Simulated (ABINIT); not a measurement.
# Beyond one shot: BaF2 (Frankdicksonite), part 3 of 3

How far does self-consistency move the gap of BaF2 (Frankdicksonite)?

ABINIT 10.8.3; LDA and many-body steps on it, plane waves. Known limits of the many-body steps: not at the basis limit; no spin-orbit coupling.

So far. Step 10 (evGW, cycle 1): Against G0W0 in ABINIT (4×4×4 mesh, 67 bands, screening to 106.1 eV, Godby-Needs plasmon pole), the gap moves by +1.343 eV. Step 13 (evGW, cycle 2): Against the cycle before, the gap moves by +0.111 eV.

## Step 15: Screening, 4×4×4 mesh, 67 bands, screening to 106.1 eV

This step: RPA screening on LDA from quasiparticle energies, plane waves, norm-conserving pseudopotentials.

run.abi

```
acell 3*1.0 Angstrom
rprim 
  0.000000000000 3.100050000000 3.100050000000
  3.100050000000 0.000000000000 3.100050000000
  3.100050000000 3.100050000000 0.000000000000
ntypat 2
znucl 56 9
natom 3
typat 1 2 2
xred 
  0.000000000000 0.000000000000 0.000000000000
  0.250000000000 0.250000000000 0.250000000000
  0.750000000000 0.750000000000 0.750000000000
pp_dirpath "pseudos"
pseudos "Ba.upf, F.upf"
ecut 36
ngkpt 4 4 4
nshiftk 1
shiftk 0 0 0
kptopt 1
chksymbreak 0
istwfk *1
occopt 1
irdwfk 1
optdriver 3
nband 67
ecuteps 3.9
inclvkb 2
awtr 1
symchi 1
irdqps 1
gwcalctyp 10
nqptdm 7
qptdm 
  0.2500000000 0.0000000000 0.0000000000
  0.5000000000 0.0000000000 0.0000000000
  0.2500000000 0.2500000000 0.0000000000
  0.5000000000 0.2500000000 0.0000000000
  -0.2500000000 0.2500000000 0.0000000000
  0.5000000000 0.5000000000 0.0000000000
  -0.2500000000 0.5000000000 0.2500000000
indata_prefix "in"
outdata_prefix "out"
tmpdata_prefix "tmp"
```

mrgscr.stdin

```
2
merged
q0_SCR
out_SCR
1
```

Command:

```
$ OMP_NUM_THREADS=1 mpirun -n 4 abinit run.abi > log; mrgscr < mrgscr.stdin
```

Numbers of over 12 decimals in the logs are rounded to 6 here.

What it wrote:

```text
.Version 10.8.3 of ABINIT. v10.8.2 released Aug 2026.

 Symmetries : space group Fm -3 m (#225); Bravais cF (face-center cubic)
[... echo of the input left out ...]
== DATASET  1 ==================================================================
-   mpi_nproc: 4, omp_nthreads: 1 (-1 if OMP is not activated)

--- !DatasetInfo
iteration_state: {dtset: 1, }
dimensions: {natom: 3, nkpt: 8, mband: 67, nsppol: 1, nspinor: 1, nspden: 1, mpw: 4184, }
cutoff_energies: {ecut:  36.0, pawecutdg:  -1.0, }
[...]
q-point number  1        q = ( 0.250000, 0.000000, 0.000000) [r.l.u.]
--------------------------------------------------------------------------------
[... chi0 elements left out ...]
  Average fulfillment of the sum rule on Im[epsilon] for q-point    2 :     80.22  [%]

--------------------------------------------------------------------------------
  q-point number  2        q = ( 0.500000, 0.000000, 0.000000) [r.l.u.]
--------------------------------------------------------------------------------
[... chi0 elements left out ...]
  Average fulfillment of the sum rule on Im[epsilon] for q-point    3 :     70.53  [%]

 [... 5 further q-points ...]
```

The job ended after 12 s (4 MPI ranks of Arm Neoverse V2, shared host; peak memory 0.72 GiB; 47 s of CPU time).

This step gave:

```
plasma frequency                    : 23.57 eV
plane waves in the screening matrix : 169
```

This screening reads the quasiparticle levels of the cycle before.

## Step 16: evGW, cycle 3

This step: evGW on LDA, plane waves, norm-conserving pseudopotentials.

Changes to run.abi since step 15:

```diff
@@ -24,12 +24,10 @@
 irdwfk 1
-optdriver 3
+optdriver 4
 nband 67
-ecuteps 3.9
-inclvkb 2
-awtr 1
-symchi 1
-irdqps 1
 gwcalctyp 10
-nqptdm 7
-qptdm 
+ecutsigx 36
+symsigma 1
+nkptgw 8
+kptgw 
+  0.0000000000 0.0000000000 0.0000000000
   0.2500000000 0.0000000000 0.0000000000
@@ -41,2 +39,15 @@
   -0.2500000000 0.5000000000 0.2500000000
+bdgw 
+  4 18
+  4 18
+  4 18
+  4 18
+  4 18
+  4 18
+  4 18
+  4 18
+ecuteps 3.9
+irdscr 1
+ppmodel 1
+irdqps 1
 indata_prefix "in"
```

Command:

```
$ OMP_NUM_THREADS=1 mpirun -n 4 abinit run.abi > log
```

What it wrote:

```text
.Version 10.8.3 of ABINIT. v10.8.2 released Aug 2026.

 Symmetries : space group Fm -3 m (#225); Bravais cF (face-center cubic)
[... echo of the input left out ...]
== DATASET  1 ==================================================================
-   mpi_nproc: 4, omp_nthreads: 1 (-1 if OMP is not activated)

--- !DatasetInfo
iteration_state: {dtset: 1, }
dimensions: {natom: 3, nkpt: 8, mband: 67, nsppol: 1, nspinor: 1, nspden: 1, mpw: 4184, }
cutoff_energies: {ecut:  36.0, pawecutdg:  -1.0, }
[...]
.  kptgw no:  3; Maximum DeltaE = (  -0.006   0.000) for band index:  4
[...]
.  kptgw no:  7; Maximum DeltaE = (  -0.004   0.000) for band index:  4
.  kptgw no:  8; Maximum DeltaE = (  -0.006   0.001) for band index:  4

== END DATASET(S) ==============================================================
================================================================================

 -outvars: echo values of variables after computation  --------
           etotal      0.0000000000E+00
            nband          67
             nkpt           8
          spgroup         225
 [... the other variables as echoed above ...]

 Calculation completed.
```

Wall time 63 s (4 MPI ranks); peak memory 1.4 GiB.

Numbers from this step:

```
quasiparticle gap on the mesh                         : 11.10 eV
gap of the density functional on the mesh             : 6.433 eV
k of the valence top                                  : -0.25, 0.25, 0
k of the conduction bottom                            : 0, 0, 0
least direct quasiparticle gap on the computed points : 11.23 eV
```

Against the cycle before, the gap moves by +0.013 eV.

## Step 17: Screening, 4×4×4 mesh, 67 bands, screening to 106.1 eV

This step: RPA screening on LDA, plane waves, norm-conserving pseudopotentials.

run.abi

```
acell 3*1.0 Angstrom
rprim 
  0.000000000000 3.100050000000 3.100050000000
  3.100050000000 0.000000000000 3.100050000000
  3.100050000000 3.100050000000 0.000000000000
ntypat 2
znucl 56 9
natom 3
typat 1 2 2
xred 
  0.000000000000 0.000000000000 0.000000000000
  0.250000000000 0.250000000000 0.250000000000
  0.750000000000 0.750000000000 0.750000000000
pp_dirpath "pseudos"
pseudos "Ba.upf, F.upf"
ecut 36
ngkpt 4 4 4
nshiftk 1
shiftk 0 0 0
kptopt 1
chksymbreak 0
istwfk *1
occopt 1
irdwfk 1
optdriver 3
nband 67
ecuteps 3.9
inclvkb 2
awtr 1
symchi 1
gwcalctyp 10
mbpt_sciss 4.887 eV
nqptdm 1
qptdm 
  0 0 0
indata_prefix "in"
outdata_prefix "out"
tmpdata_prefix "tmp"
```

What it wrote:

```text
.Version 10.8.3 of ABINIT. v10.8.2 released Aug 2026.

 Symmetries : space group Fm -3 m (#225); Bravais cF (face-center cubic)
[... echo of the input left out ...]
== DATASET  1 ==================================================================
-   mpi_nproc: 4, omp_nthreads: 1 (-1 if OMP is not activated)

--- !DatasetInfo
iteration_state: {dtset: 1, }
dimensions: {natom: 3, nkpt: 8, mband: 67, nsppol: 1, nspinor: 1, nspden: 1, mpw: 4184, }
cutoff_energies: {ecut:  36.0, pawecutdg:  -1.0, }
[...]
[... chi0 elements left out ...]
 For q-point:  0.000010 0.000020 0.000030
  dielectric constant =   1.9742
  dielectric constant without local fields =   2.1452

  Average fulfillment of the sum rule on Im[epsilon] for q-point    1 :     61.39  [%]
[... wings left out ...]
== END DATASET(S) ==============================================================
================================================================================

 -outvars: echo values of variables after computation  --------
           etotal      0.0000000000E+00
            nband          67
             nkpt           8
          spgroup         225
 [... the other variables as echoed above ...]

 Calculation completed.
```

Elapsed: 4.5 s, on 4 MPI ranks; peak memory 0.6 GiB; 18 s of CPU time.

This step gave:

```
ε∞ with local fields, on this mesh, along the program's q direction : 1.974
the same without local fields                                       : 2.145
plasma frequency                                                    : 23.57 eV
plane waves in the screening matrix                                 : 169
```

This screening uses the functional's bands under a rigid shift, the mean opening of the cycle before.

## Step 18: Screening, 4×4×4 mesh, 67 bands, screening to 106.1 eV

This step: RPA screening on LDA from quasiparticle energies, plane waves, norm-conserving pseudopotentials.

Changes to run.abi since step 17:

```diff
@@ -30,7 +30,13 @@
 symchi 1
+irdqps 1
 gwcalctyp 10
-mbpt_sciss 4.887 eV
-nqptdm 1
+nqptdm 7
 qptdm 
-  0 0 0
+  0.2500000000 0.0000000000 0.0000000000
+  0.5000000000 0.0000000000 0.0000000000
+  0.2500000000 0.2500000000 0.0000000000
+  0.5000000000 0.2500000000 0.0000000000
+  -0.2500000000 0.2500000000 0.0000000000
+  0.5000000000 0.5000000000 0.0000000000
+  -0.2500000000 0.5000000000 0.2500000000
 indata_prefix "in"
```

mrgscr.stdin is that of step 15.

Command:

```
$ OMP_NUM_THREADS=1 mpirun -n 4 abinit run.abi > log; mrgscr < mrgscr.stdin
```

What it wrote:

```text
.Version 10.8.3 of ABINIT. v10.8.2 released Aug 2026.

 Symmetries : space group Fm -3 m (#225); Bravais cF (face-center cubic)
[... echo of the input left out ...]
== DATASET  1 ==================================================================
-   mpi_nproc: 4, omp_nthreads: 1 (-1 if OMP is not activated)

--- !DatasetInfo
iteration_state: {dtset: 1, }
dimensions: {natom: 3, nkpt: 8, mband: 67, nsppol: 1, nspinor: 1, nspden: 1, mpw: 4184, }
cutoff_energies: {ecut:  36.0, pawecutdg:  -1.0, }
[...]
q-point number  1        q = ( 0.250000, 0.000000, 0.000000) [r.l.u.]
--------------------------------------------------------------------------------
[... chi0 elements left out ...]
  Average fulfillment of the sum rule on Im[epsilon] for q-point    2 :     80.25  [%]

--------------------------------------------------------------------------------
  q-point number  2        q = ( 0.500000, 0.000000, 0.000000) [r.l.u.]
--------------------------------------------------------------------------------
[... chi0 elements left out ...]
  Average fulfillment of the sum rule on Im[epsilon] for q-point    3 :     70.55  [%]

 [... 5 further q-points ...]
```

The job ended after 12 s (4 MPI ranks; peak memory 0.72 GiB).

Numbers from this step:

- plasma frequency: 23.57 eV
- plane waves in the screening matrix: 169

This screening reads the quasiparticle levels of the cycle before.

## Step 19: evGW, cycle 4

This step: evGW on LDA, plane waves, norm-conserving pseudopotentials.

Changes to run.abi since step 18:

```diff
@@ -24,12 +24,10 @@
 irdwfk 1
-optdriver 3
+optdriver 4
 nband 67
-ecuteps 3.9
-inclvkb 2
-awtr 1
-symchi 1
-irdqps 1
 gwcalctyp 10
-nqptdm 7
-qptdm 
+ecutsigx 36
+symsigma 1
+nkptgw 8
+kptgw 
+  0.0000000000 0.0000000000 0.0000000000
   0.2500000000 0.0000000000 0.0000000000
@@ -41,2 +39,15 @@
   -0.2500000000 0.5000000000 0.2500000000
+bdgw 
+  4 18
+  4 18
+  4 18
+  4 18
+  4 18
+  4 18
+  4 18
+  4 18
+ecuteps 3.9
+irdscr 1
+ppmodel 1
+irdqps 1
 indata_prefix "in"
```

Command:

```
$ OMP_NUM_THREADS=1 mpirun -n 4 abinit run.abi > log
```

What it wrote:

```text
.Version 10.8.3 of ABINIT. v10.8.2 released Aug 2026.

 Symmetries : space group Fm -3 m (#225); Bravais cF (face-center cubic)
[... echo of the input left out ...]
== DATASET  1 ==================================================================
-   mpi_nproc: 4, omp_nthreads: 1 (-1 if OMP is not activated)

--- !DatasetInfo
iteration_state: {dtset: 1, }
dimensions: {natom: 3, nkpt: 8, mband: 67, nsppol: 1, nspinor: 1, nspden: 1, mpw: 4184, }
cutoff_energies: {ecut:  36.0, pawecutdg:  -1.0, }
[...]
.  kptgw no:  3; Maximum DeltaE = (  -0.001  -0.000) for band index:  7
[...]
.  kptgw no:  7; Maximum DeltaE = (   0.000   0.000) for band index:  1
.  kptgw no:  8; Maximum DeltaE = (   0.000   0.000) for band index:  1

== END DATASET(S) ==============================================================
================================================================================

 -outvars: echo values of variables after computation  --------
           etotal      0.0000000000E+00
            nband          67
             nkpt           8
          spgroup         225
 [... the other variables as echoed above ...]

 Calculation completed.
```

Run time: 63 s. Hardware: 4 MPI ranks; peak memory 1.4 GiB.

Numbers from this step:

```yaml
quasiparticle_gap_on_the_mesh: 11.11 eV
gap_of_the_density_functional_on_the_mesh: 6.433 eV
k_of_the_valence_top: -0.25, 0.25, 0
k_of_the_conduction_bottom: 0, 0, 0
least_direct_quasiparticle_gap_on_the_computed_points: 11.23 eV
```

Against the cycle before, the gap moves by +0.001 eV.

## Step 20: Side by side

Times are wall times on 4 MPI ranks of Arm Neoverse V2, shared host, good to a factor of about two. A run's time includes the screening step that it read.

```
           run   mesh  bands  screening cutoff (eV)  DFT gap (eV)  gap on the mesh (eV)  direct (eV)  ε∞ used  time
          G0W0  4×4×4     67                  106.1         6.433                 9.637        9.751     2.31  20 s
evGW0, cycle 1  4×4×4     67                  106.1         6.433                10.284       10.405     2.31  77 s
evGW0, cycle 2  4×4×4     67                  106.1         6.433                10.181       10.298     2.31  77 s
evGW0, cycle 3  4×4×4     67                  106.1         6.433                10.178       10.295     2.31  77 s
 evGW, cycle 1  4×4×4     67                  106.1         6.433                10.980       11.103     2.02  79 s
 evGW, cycle 2  4×4×4     67                  106.1         6.433                11.091       11.214     1.98  80 s
 evGW, cycle 3  4×4×4     67                  106.1         6.433                11.104       11.227     1.97  80 s
 evGW, cycle 4  4×4×4     67                  106.1         6.433                11.105       11.228     1.97  80 s
```

## Step 21: What came out

- G0W0: 9.637 eV
- evGW0, cycle 1: 10.284 eV
- evGW0, cycle 2: 10.181 eV
- evGW0, cycle 3: 10.178 eV
- evGW, cycle 1: 10.980 eV
- evGW, cycle 2: 11.091 eV
- evGW, cycle 3: 11.104 eV
- evGW, cycle 4: 11.105 eV
- known limits: not at the basis limit; no spin-orbit coupling

Only the bands that the input lists are updated; the others, empty or deep, keep the functional's energies or take a rigid shift. The evGW loop starts from the last levels of evGW0, so its cycles and time come on top of those. evGW0 ends at 10.18 eV, +0.54 eV from G0W0, after 3 cycles that took 3.1 min beside the first screening; the last moved the gap by 0.003 eV. evGW ends at 11.11 eV, +1.47 eV from G0W0, after 4 cycles that took 5.3 min beside the first screening; the last moved the gap by 0.001 eV. The first cycle of evGW0 takes the full correction, without the factor Z, so it overshoots the one-shot value. Bands and cutoff are finite, so the gap is not at the basis limit. The miss can reach some tenths of an eV and take either sign; the mesh is an error of its own. In the updated screening the q = 0 part is built from Kohn-Sham bands under a rigid shift, the other q from the quasiparticle levels. The many-body steps are scalar-relativistic: spin-orbit coupling is not in them.

[Paths, hosts, dates, memory and timing lines, banners, echoed tables and standing remarks are left out of the program output.]

[Logs are printed without paths, hosts, clocks, repeated set-up lines and the standing remarks that a program may print on its own settings, such as how far it seeks lower states.]

[Runs of the session that timed out or met a known fault of the program may be left out.]

[Hosts, paths, dates, database ids (printed as entryN), source tags and the programs' standing remarks are cut or masked in the printed files.]

[G0W0 gaps are taken among the corrected bands and points alone; a level outside them can change the order at an edge.]

[Where the unnamed code stands beside ABINIT at settings called matched, ABINIT's density can come from a denser mesh and the files from another edition; pairs whose starting gaps differed by over 0.03 eV were left out, so agreement reads better than it is.]
